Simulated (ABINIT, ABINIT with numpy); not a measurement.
# BP: electron–phonon self-energy of the band edges in ABINIT, part 2 of 3

Aim: the zero-point and thermal shift of the gap of BP in non-adiabatic Allen–Heine–Cardona theory.

ABINIT 10.8.3; DFT LDA, scalar-relativistic, plane waves, PseudoDojo norm-conserving pseudopotentials.

So far. Step 3 (Phonons and first-order potentials): The ε∞ is isotropic, 9.48. Step 6 (Self-energy, k-mesh 8×8×8, fine mesh 8×8×8): On the mass shell the zero-point shift moves by +11 meV from the mesh before. The band edge has moved to another point of the mesh, so part of the change comes from another state.

### 7. The electron–phonon self-energy, k-mesh 16×16×16, fine mesh 16×16×16

A denser mesh for the sum, with the potentials interpolated from the coarse one.

Input file eph_q16.abi:

```
# electron-phonon self-energy
optdriver 7
eph_task 4
getddb_filepath "merged_DDB"
getdvdb_filepath "merged_DVDB"
getwfk_filepath "nscf16_14o_WFK"
getpot_filepath "gso_POT"
ddb_ngqpt 4 4 4
eph_ngqpt_fine 16 16 16
eph_stern 1
eph_intmeth 1
zcut 0.01 eV
tmesh 0.0 100.0 9
gw_qprange 0
symsigma 1
eph_frohl_ntheta 12
nfreqsp 241
freqspmax 2.4 eV
prtphdos 0
mixprec 1
boxcutmin 1.1
tolwfr 1.0d-14

# basis, mesh and filling
ecut 38.0
ngkpt 16 16 16
nshiftk 1
shiftk 0.0 0.0 0.0
istwfk *1
occopt 1
nband 14
nstep 100
diemac 9.0
prtebands 0
prtgsr 0

# cell and atoms
acell 3*1.0 Angstrom
rprim 
    -2.269 0.0 2.269
    0.0 2.269 2.269
    -2.269 2.269 0.0
ntypat 2
znucl 5 15
natom 2
typat 1 2
xred 
    0.0 0.0 0.0
    0.25 0.25 0.25
pp_dirpath "./pseudo"
pseudos "B.upf, P.upf"
```

The run is started by

```sh
$ OMP_NUM_THREADS=1 mpirun -n 5 abinit eph_q16.abi > eph_q16.log
```

What it wrote:

```text
- input  file    -> eph_q16.abi
- output file    -> eph_q16.abo
- root for input  files -> eph_q16i
- root for output files -> eph_q16o

 Symmetries : space group F-4 3 m (#216); Bravais cF (face-center cubic)
================================================================================
 Values of the parameters that define the memory need of the present run
     intxc =       0    ionmov =       0      iscf =       7    lmnmax =       6
     lnmax =       6     mgfft =      20  mpssoang =       3    mqgrid =    3001
[...]
tolwfr      1.00000000E-14
            tmesh      0.00000000E+00  1.00000000E+02  9.00000000E+00
            typat      1  2
           xangst      0.0000000000E+00  0.0000000000E+00  0.0000000000E+00
[...]
xcart      0.0000000000E+00  0.0000000000E+00  0.0000000000E+00
                      -2.1438942898E+00  2.1438942898E+00  2.1438942898E+00
             xred      0.0000000000E+00  0.0000000000E+00  0.0000000000E+00
                       2.5000000000E-01  2.5000000000E-01  2.5000000000E-01
             zcut      3.67493222E-04 Hartree
            znucl        5.00000   15.00000

================================================================================
```

The job ended after 4 min (5 MPI ranks of Intel Xeon at 2.80GHz (Skylake/Cascade Lake), shared host; peak memory 0.15 GiB; 5.7 min of CPU time).

Bands 1 to 4 are filled; E_QP and Z are left blank where the level sits near a pole and the linearised equation fails. Self energy, by row:

```
T (K)      k1      k2  k3  band  E_KS (eV)  E_QP (eV)  E_QP - E_KS (eV)  Re Sigma(E_KS) (eV)  Im Sigma(E_KS) (eV)      Z  Fan-Migdal (eV)  Debye-Waller (eV)
    0       0       0   0     2      7.258      7.312             0.054                0.058               -0.001  0.924           -0.727              0.786
    0       0       0   0     3      7.258      7.312             0.054                0.058               -0.001  0.924           -0.727              0.786
    0       0       0   0     4      7.258      7.312             0.054                0.058               -0.001  0.924           -0.727              0.786
    0       0       0   0     5      10.64          -                 -               -0.045               -0.051      -           -0.508              0.462
    0       0       0   0     6      10.64          -                 -               -0.045               -0.051      -           -0.508              0.462
    0       0       0   0     7      10.64          -                 -               -0.045               -0.051      -           -0.508              0.462
  300       0       0   0     2      7.258      7.323             0.065                0.068               -0.002  0.958           -1.058              1.125
  300       0       0   0     3      7.258      7.323             0.065                0.068               -0.002  0.958           -1.058              1.125
  300       0       0   0     4      7.258      7.323             0.065                0.068               -0.002  0.958           -1.058              1.125
  300       0       0   0     5      10.64          -                 -               -0.049               -0.063      -           -0.735              0.686
  300       0       0   0     6      10.64          -                 -               -0.049               -0.063      -           -0.735              0.686
  300       0       0   0     7      10.64          -                 -               -0.049               -0.063      -           -0.735              0.686
  600       0       0   0     2      7.258          -                 -                0.098               -0.008      -           -1.722               1.82
  600       0       0   0     3      7.258          -                 -                0.098               -0.008      -           -1.722               1.82
  600       0       0   0     4      7.258          -                 -                0.098               -0.008      -           -1.722               1.82
  600       0       0   0     5      10.64          -                 -                -0.07               -0.098      -           -1.201              1.131
  600       0       0   0     6      10.64          -                 -                -0.07               -0.098      -           -1.201              1.131
  600       0       0   0     7      10.64          -                 -                -0.07               -0.098      -           -1.201              1.131
    0  0.4375  0.4375   0     3      3.243          -                 -               -0.005               -0.044      -           -0.513              0.509
    0  0.4375  0.4375   0     4      3.243          -                 -               -0.005               -0.044      -           -0.513              0.509
    0  0.4375  0.4375   0     5       8.47      8.426            -0.045               -0.047               -0.001  0.949           -0.226              0.179
  300  0.4375  0.4375   0     3      3.243          -                 -                    0               -0.057      -           -0.733              0.732
  300  0.4375  0.4375   0     4      3.243          -                 -                    0               -0.057      -           -0.733              0.732
  300  0.4375  0.4375   0     5       8.47      8.417            -0.053               -0.056               -0.001  0.946           -0.329              0.273
  600  0.4375  0.4375   0     3      3.243          -                 -                0.003               -0.088      -           -1.185              1.188
  600  0.4375  0.4375   0     4      3.243          -                 -                0.003               -0.088      -           -1.185              1.188
  600  0.4375  0.4375   0     5       8.47      8.394            -0.076               -0.083               -0.002   0.92            -0.54              0.457
```

Non-adiabatic Allen-Heine-Cardona theory, fixed cell. The shift of the fundamental gap, on the mass shell by temperature:

```
temperature (K)  shift of the fundamental gap, on the mass shell (meV)
              0                                                   -105
            100                                                   -107
            200                                                   -113
            300                                                   -124
            400                                                   -140
            500                                                   -160
            600                                                   -181
            700                                                   -203
            800                                                   -227
```

On the mass shell the zero-point shift moves by +3 meV from the mesh before. The band edge has moved to another point of the mesh, so part of the change comes from another state.

### 8. Self-energy, k-mesh 24×24×24, fine mesh 24×24×24

A denser mesh for the sum, with the potentials interpolated from the coarse one.

eph_q24.abi, as its differences from eph_q16.abi of step 7:

```diff
@@ -5,6 +5,6 @@
 getdvdb_filepath "merged_DVDB"
-getwfk_filepath "nscf16_14o_WFK"
+getwfk_filepath "nscf24_14o_WFK"
 getpot_filepath "gso_POT"
 ddb_ngqpt 4 4 4
-eph_ngqpt_fine 16 16 16
+eph_ngqpt_fine 24 24 24
 eph_stern 1
@@ -25,3 +25,3 @@
 ecut 38.0
-ngkpt 16 16 16
+ngkpt 24 24 24
 nshiftk 1
```

The run is started by

```sh
$ OMP_NUM_THREADS=1 mpirun -n 5 abinit eph_q24.abi > eph_q24.log
```

What it wrote:

```text
- input  file    -> eph_q24.abi
- output file    -> eph_q24.abo
- root for input  files -> eph_q24i
- root for output files -> eph_q24o

 Symmetries : space group F-4 3 m (#216); Bravais cF (face-center cubic)
================================================================================
 Values of the parameters that define the memory need of the present run
     intxc =       0    ionmov =       0      iscf =       7    lmnmax =       6
     lnmax =       6     mgfft =      20  mpssoang =       3    mqgrid =    3001
[...]
tolwfr      1.00000000E-14
            tmesh      0.00000000E+00  1.00000000E+02  9.00000000E+00
            typat      1  2
           xangst      0.0000000000E+00  0.0000000000E+00  0.0000000000E+00
[...]
xcart      0.0000000000E+00  0.0000000000E+00  0.0000000000E+00
                      -2.1438942898E+00  2.1438942898E+00  2.1438942898E+00
             xred      0.0000000000E+00  0.0000000000E+00  0.0000000000E+00
                       2.5000000000E-01  2.5000000000E-01  2.5000000000E-01
             zcut      3.67493222E-04 Hartree
            znucl        5.00000   15.00000

================================================================================
```

The job ended after 3.7 min (5 MPI ranks; peak memory 0.26 GiB; 18 min of CPU time).

Bands 1 to 4 are filled; E_QP and Z are left blank where the level sits near a pole and the linearised equation fails. Self energy, by row:

| T (K) | k1 | k2 | k3 | band | E_KS (eV) | E_QP (eV) | E_QP - E_KS (eV) | Re Sigma(E_KS) (eV) | Im Sigma(E_KS) (eV) | Z | Fan-Migdal (eV) | Debye-Waller (eV) |
| --- | --- | --- | --- | --- | --- | --- | --- | --- | --- | --- | --- | --- |
| 0 | 0 | 0 | 0 | 2 | 7.258 | 7.313 | 0.054 | 0.059 | -0.001 | 0.926 | -0.728 | 0.787 |
| 0 | 0 | 0 | 0 | 3 | 7.258 | 7.313 | 0.054 | 0.059 | -0.001 | 0.926 | -0.728 | 0.787 |
| 0 | 0 | 0 | 0 | 4 | 7.258 | 7.313 | 0.054 | 0.059 | -0.001 | 0.926 | -0.728 | 0.787 |
| 0 | 0 | 0 | 0 | 5 | 10.64 | - | - | -0.072 | -0.058 | - | -0.534 | 0.463 |
| 0 | 0 | 0 | 0 | 6 | 10.64 | - | - | -0.072 | -0.058 | - | -0.534 | 0.463 |
| 0 | 0 | 0 | 0 | 7 | 10.64 | - | - | -0.072 | -0.058 | - | -0.534 | 0.463 |
| 300 | 0 | 0 | 0 | 2 | 7.258 | 7.32 | 0.061 | 0.068 | -0.001 | 0.898 | -1.069 | 1.138 |
| 300 | 0 | 0 | 0 | 3 | 7.258 | 7.32 | 0.061 | 0.068 | -0.001 | 0.898 | -1.069 | 1.138 |
| 300 | 0 | 0 | 0 | 4 | 7.258 | 7.32 | 0.061 | 0.068 | -0.001 | 0.898 | -1.069 | 1.138 |
| 300 | 0 | 0 | 0 | 5 | 10.64 | - | - | -0.079 | -0.073 | - | -0.773 | 0.694 |
| 300 | 0 | 0 | 0 | 6 | 10.64 | - | - | -0.079 | -0.073 | - | -0.773 | 0.694 |
| 300 | 0 | 0 | 0 | 7 | 10.64 | - | - | -0.079 | -0.073 | - | -0.773 | 0.694 |
| 600 | 0 | 0 | 0 | 2 | 7.258 | 7.339 | 0.081 | 0.098 | -0.002 | 0.823 | -1.746 | 1.844 |
| 600 | 0 | 0 | 0 | 3 | 7.258 | 7.339 | 0.081 | 0.098 | -0.002 | 0.823 | -1.746 | 1.844 |
| 600 | 0 | 0 | 0 | 4 | 7.258 | 7.339 | 0.081 | 0.098 | -0.002 | 0.823 | -1.746 | 1.844 |
| 600 | 0 | 0 | 0 | 5 | 10.64 | - | - | -0.108 | -0.111 | - | -1.255 | 1.147 |
| 600 | 0 | 0 | 0 | 6 | 10.64 | - | - | -0.108 | -0.111 | - | -1.255 | 1.147 |
| 600 | 0 | 0 | 0 | 7 | 10.64 | - | - | -0.108 | -0.111 | - | -1.255 | 1.147 |
| 0 | 0.4167 | 0.4167 | 0 | 3 | 3.312 | - | - | -0.007 | -0.054 | - | -0.518 | 0.512 |
| 0 | 0.4167 | 0.4167 | 0 | 4 | 3.312 | - | - | -0.007 | -0.054 | - | -0.518 | 0.512 |
| 0 | 0.4167 | 0.4167 | 0 | 5 | 8.456 | 8.411 | -0.045 | -0.047 | 0 | 0.956 | -0.246 | 0.199 |
| 300 | 0.4167 | 0.4167 | 0 | 3 | 3.312 | - | - | 0 | -0.068 | - | -0.744 | 0.744 |
| 300 | 0.4167 | 0.4167 | 0 | 4 | 3.312 | - | - | 0 | -0.068 | - | -0.744 | 0.744 |
| 300 | 0.4167 | 0.4167 | 0 | 5 | 8.456 | 8.404 | -0.051 | -0.055 | -0.001 | 0.932 | -0.36 | 0.305 |
| 600 | 0.4167 | 0.4167 | 0 | 3 | 3.312 | - | - | 0.007 | -0.106 | - | -1.203 | 1.21 |
| 600 | 0.4167 | 0.4167 | 0 | 4 | 3.312 | - | - | 0.007 | -0.106 | - | -1.203 | 1.21 |
| 600 | 0.4167 | 0.4167 | 0 | 5 | 8.456 | 8.385 | -0.071 | -0.081 | -0.002 | 0.874 | -0.592 | 0.511 |

Non-adiabatic Allen-Heine-Cardona theory, fixed cell. Shift of the fundamental gap, on the mass shell against temperature:

```csv
temperature (K),"shift of the fundamental gap, on the mass shell (meV)"
0,-106
100,-106
200,-112
300,-123
400,-140
500,-159
600,-179
700,-203
800,-225
```

On the mass shell the zero-point shift moves by -1 meV from the mesh before. The band edge has moved to another point of the mesh, so part of the change comes from another state.

### 9. Self-energy on 24×24×24, no Fröhlich term, k-mesh 24×24×24, fine mesh 24×24×24

eph_q24-nofrohl.abi, as its differences from eph_q24.abi of step 8:

```diff
@@ -15,3 +15,3 @@
 symsigma 1
-eph_frohl_ntheta 12
+eph_frohl_ntheta 0
 nfreqsp 241
```

The run is started by

```sh
$ OMP_NUM_THREADS=1 mpirun -n 5 abinit eph_q24-nofrohl.abi > eph_q24-nofrohl.log
```

What it wrote:

```text
- input  file    -> eph_q24-nofrohl.abi
- output file    -> eph_q24-nofrohl.abo
- root for input  files -> eph_q24-nofrohli
- root for output files -> eph_q24-nofrohlo

 Symmetries : space group F-4 3 m (#216); Bravais cF (face-center cubic)
================================================================================
 Values of the parameters that define the memory need of the present run
     intxc =       0    ionmov =       0      iscf =       7    lmnmax =       6
     lnmax =       6     mgfft =      20  mpssoang =       3    mqgrid =    3001
[...]
tolwfr      1.00000000E-14
            tmesh      0.00000000E+00  1.00000000E+02  9.00000000E+00
            typat      1  2
           xangst      0.0000000000E+00  0.0000000000E+00  0.0000000000E+00
[...]
xcart      0.0000000000E+00  0.0000000000E+00  0.0000000000E+00
                      -2.1438942898E+00  2.1438942898E+00  2.1438942898E+00
             xred      0.0000000000E+00  0.0000000000E+00  0.0000000000E+00
                       2.5000000000E-01  2.5000000000E-01  2.5000000000E-01
             zcut      3.67493222E-04 Hartree
            znucl        5.00000   15.00000

================================================================================
```

It took 3.3 min on 5 MPI ranks; peak memory 0.26 GiB; 16 min of CPU time.

Numbers from this step:

```yaml
zero_point_shift_linearised: -98 meV
zero_point_shift_on_the_mass_shell: -105 meV
conduction_shift: -46 meV, on the mass shell, 0 K
```

Bands 1 to 4 are filled; E_QP and Z are left blank where the level sits near a pole and the linearised equation fails. Self energy, by row:

| T (K) | k1 | k2 | k3 | band | E_KS (eV) | E_QP (eV) | E_QP - E_KS (eV) | Re Sigma(E_KS) (eV) | Im Sigma(E_KS) (eV) | Z | Fan-Migdal (eV) | Debye-Waller (eV) |
| --- | --- | --- | --- | --- | --- | --- | --- | --- | --- | --- | --- | --- |
| 0 | 0 | 0 | 0 | 2 | 7.258 | 7.313 | 0.054 | 0.059 | -0.001 | 0.926 | -0.728 | 0.787 |
| 0 | 0 | 0 | 0 | 3 | 7.258 | 7.313 | 0.054 | 0.059 | -0.001 | 0.926 | -0.728 | 0.787 |
| 0 | 0 | 0 | 0 | 4 | 7.258 | 7.313 | 0.054 | 0.059 | -0.001 | 0.926 | -0.728 | 0.787 |
| 0 | 0 | 0 | 0 | 5 | 10.64 | - | - | -0.071 | -0.058 | - | -0.534 | 0.463 |
| 0 | 0 | 0 | 0 | 6 | 10.64 | - | - | -0.071 | -0.058 | - | -0.534 | 0.463 |
| 0 | 0 | 0 | 0 | 7 | 10.64 | - | - | -0.071 | -0.058 | - | -0.534 | 0.463 |
| 300 | 0 | 0 | 0 | 2 | 7.258 | 7.32 | 0.061 | 0.068 | -0.001 | 0.898 | -1.069 | 1.138 |
| 300 | 0 | 0 | 0 | 3 | 7.258 | 7.32 | 0.061 | 0.068 | -0.001 | 0.898 | -1.069 | 1.138 |
| 300 | 0 | 0 | 0 | 4 | 7.258 | 7.32 | 0.061 | 0.068 | -0.001 | 0.898 | -1.069 | 1.138 |
| 300 | 0 | 0 | 0 | 5 | 10.64 | - | - | -0.079 | -0.073 | - | -0.773 | 0.694 |
| 300 | 0 | 0 | 0 | 6 | 10.64 | - | - | -0.079 | -0.073 | - | -0.773 | 0.694 |
| 300 | 0 | 0 | 0 | 7 | 10.64 | - | - | -0.079 | -0.073 | - | -0.773 | 0.694 |
| 600 | 0 | 0 | 0 | 2 | 7.258 | 7.339 | 0.081 | 0.098 | -0.002 | 0.823 | -1.746 | 1.844 |
| 600 | 0 | 0 | 0 | 3 | 7.258 | 7.339 | 0.081 | 0.098 | -0.002 | 0.823 | -1.746 | 1.844 |
| 600 | 0 | 0 | 0 | 4 | 7.258 | 7.339 | 0.081 | 0.098 | -0.002 | 0.823 | -1.746 | 1.844 |
| 600 | 0 | 0 | 0 | 5 | 10.64 | - | - | -0.108 | -0.111 | - | -1.254 | 1.147 |
| 600 | 0 | 0 | 0 | 6 | 10.64 | - | - | -0.108 | -0.111 | - | -1.254 | 1.147 |
| 600 | 0 | 0 | 0 | 7 | 10.64 | - | - | -0.108 | -0.111 | - | -1.254 | 1.147 |
| 0 | 0.4167 | 0.4167 | 0 | 3 | 3.312 | - | - | -0.007 | -0.054 | - | -0.518 | 0.512 |
| 0 | 0.4167 | 0.4167 | 0 | 4 | 3.312 | - | - | -0.007 | -0.054 | - | -0.518 | 0.512 |
| 0 | 0.4167 | 0.4167 | 0 | 5 | 8.456 | 8.411 | -0.044 | -0.046 | 0 | 0.956 | -0.245 | 0.199 |
| 300 | 0.4167 | 0.4167 | 0 | 3 | 3.312 | - | - | 0 | -0.068 | - | -0.744 | 0.744 |
| 300 | 0.4167 | 0.4167 | 0 | 4 | 3.312 | - | - | 0 | -0.068 | - | -0.744 | 0.744 |
| 300 | 0.4167 | 0.4167 | 0 | 5 | 8.456 | 8.405 | -0.051 | -0.055 | -0.001 | 0.932 | -0.36 | 0.305 |
| 600 | 0.4167 | 0.4167 | 0 | 3 | 3.312 | - | - | 0.007 | -0.106 | - | -1.203 | 1.21 |
| 600 | 0.4167 | 0.4167 | 0 | 4 | 3.312 | - | - | 0.007 | -0.106 | - | -1.203 | 1.21 |
| 600 | 0.4167 | 0.4167 | 0 | 5 | 8.456 | 8.385 | -0.071 | -0.081 | -0.002 | 0.874 | -0.591 | 0.511 |

Non-adiabatic Allen-Heine-Cardona theory, fixed cell. The shift of the fundamental gap, on the mass shell by temperature:

| temperature (K) | shift of the fundamental gap, on the mass shell (meV) |
| --- | --- |
| 0 | -105 |
| 100 | -106 |
| 200 | -111 |
| 300 | -123 |
| 400 | -139 |
| 500 | -158 |
| 600 | -179 |
| 700 | -201 |
| 800 | -225 |

This run: without the analytic Froehlich term at the zone centre.

Side by side:

```
                                      quantity  this run  reference run on the same mesh  difference
      zero-point shift on the mass shell (meV)      -105                            -106           1
conduction shift (meV, on the mass shell, 0 K)       -46                             -47           1
```

### 10. Convergence with the mesh

This step: DFT LDA, scalar-relativistic, plane waves, PseudoDojo norm-conserving pseudopotentials (ABINIT with numpy post-processing).

Hardware: a CPU of Intel Xeon at 2.80GHz (Skylake/Cascade Lake), shared host.

Fundamental gap on each mesh; potentials interpolated from the coarse mesh. Series, by row:

```
mesh of the sum  Kohn-Sham gap (eV)  zero-point shift, linearised quasiparticle equation (meV)  zero-point shift on the mass shell (meV)  the same without the Froehlich term at the zone centre (meV)  shift at 300 K on the mass shell (meV)  CPU time with the phonons (s)
          4x4x4               1.319                                                        -82                                      -119                                                          -166                                    -131                           7293
          8x8x8                1.23                                                        -98                                      -108                                                          -113                                    -125                           7395
       16x16x16               1.212                                                        -99                                      -105                                                          -106                                    -124                           7909
       24x24x24               1.198                                                        -99                                      -106                                                          -105                                    -123                           9029
```

(Part 2 of 3 ends here.)

[Launcher and loader lines and one remark on files are left out of these logs.]

[Logs are printed without paths, hosts, clocks, repeated set-up lines and the standing remarks that a program may print on its own settings, such as how far it seeks lower states.]

[Hosts, paths, dates, database ids (printed as entryN), source tags and the programs' standing remarks are cut or masked in the printed files.]
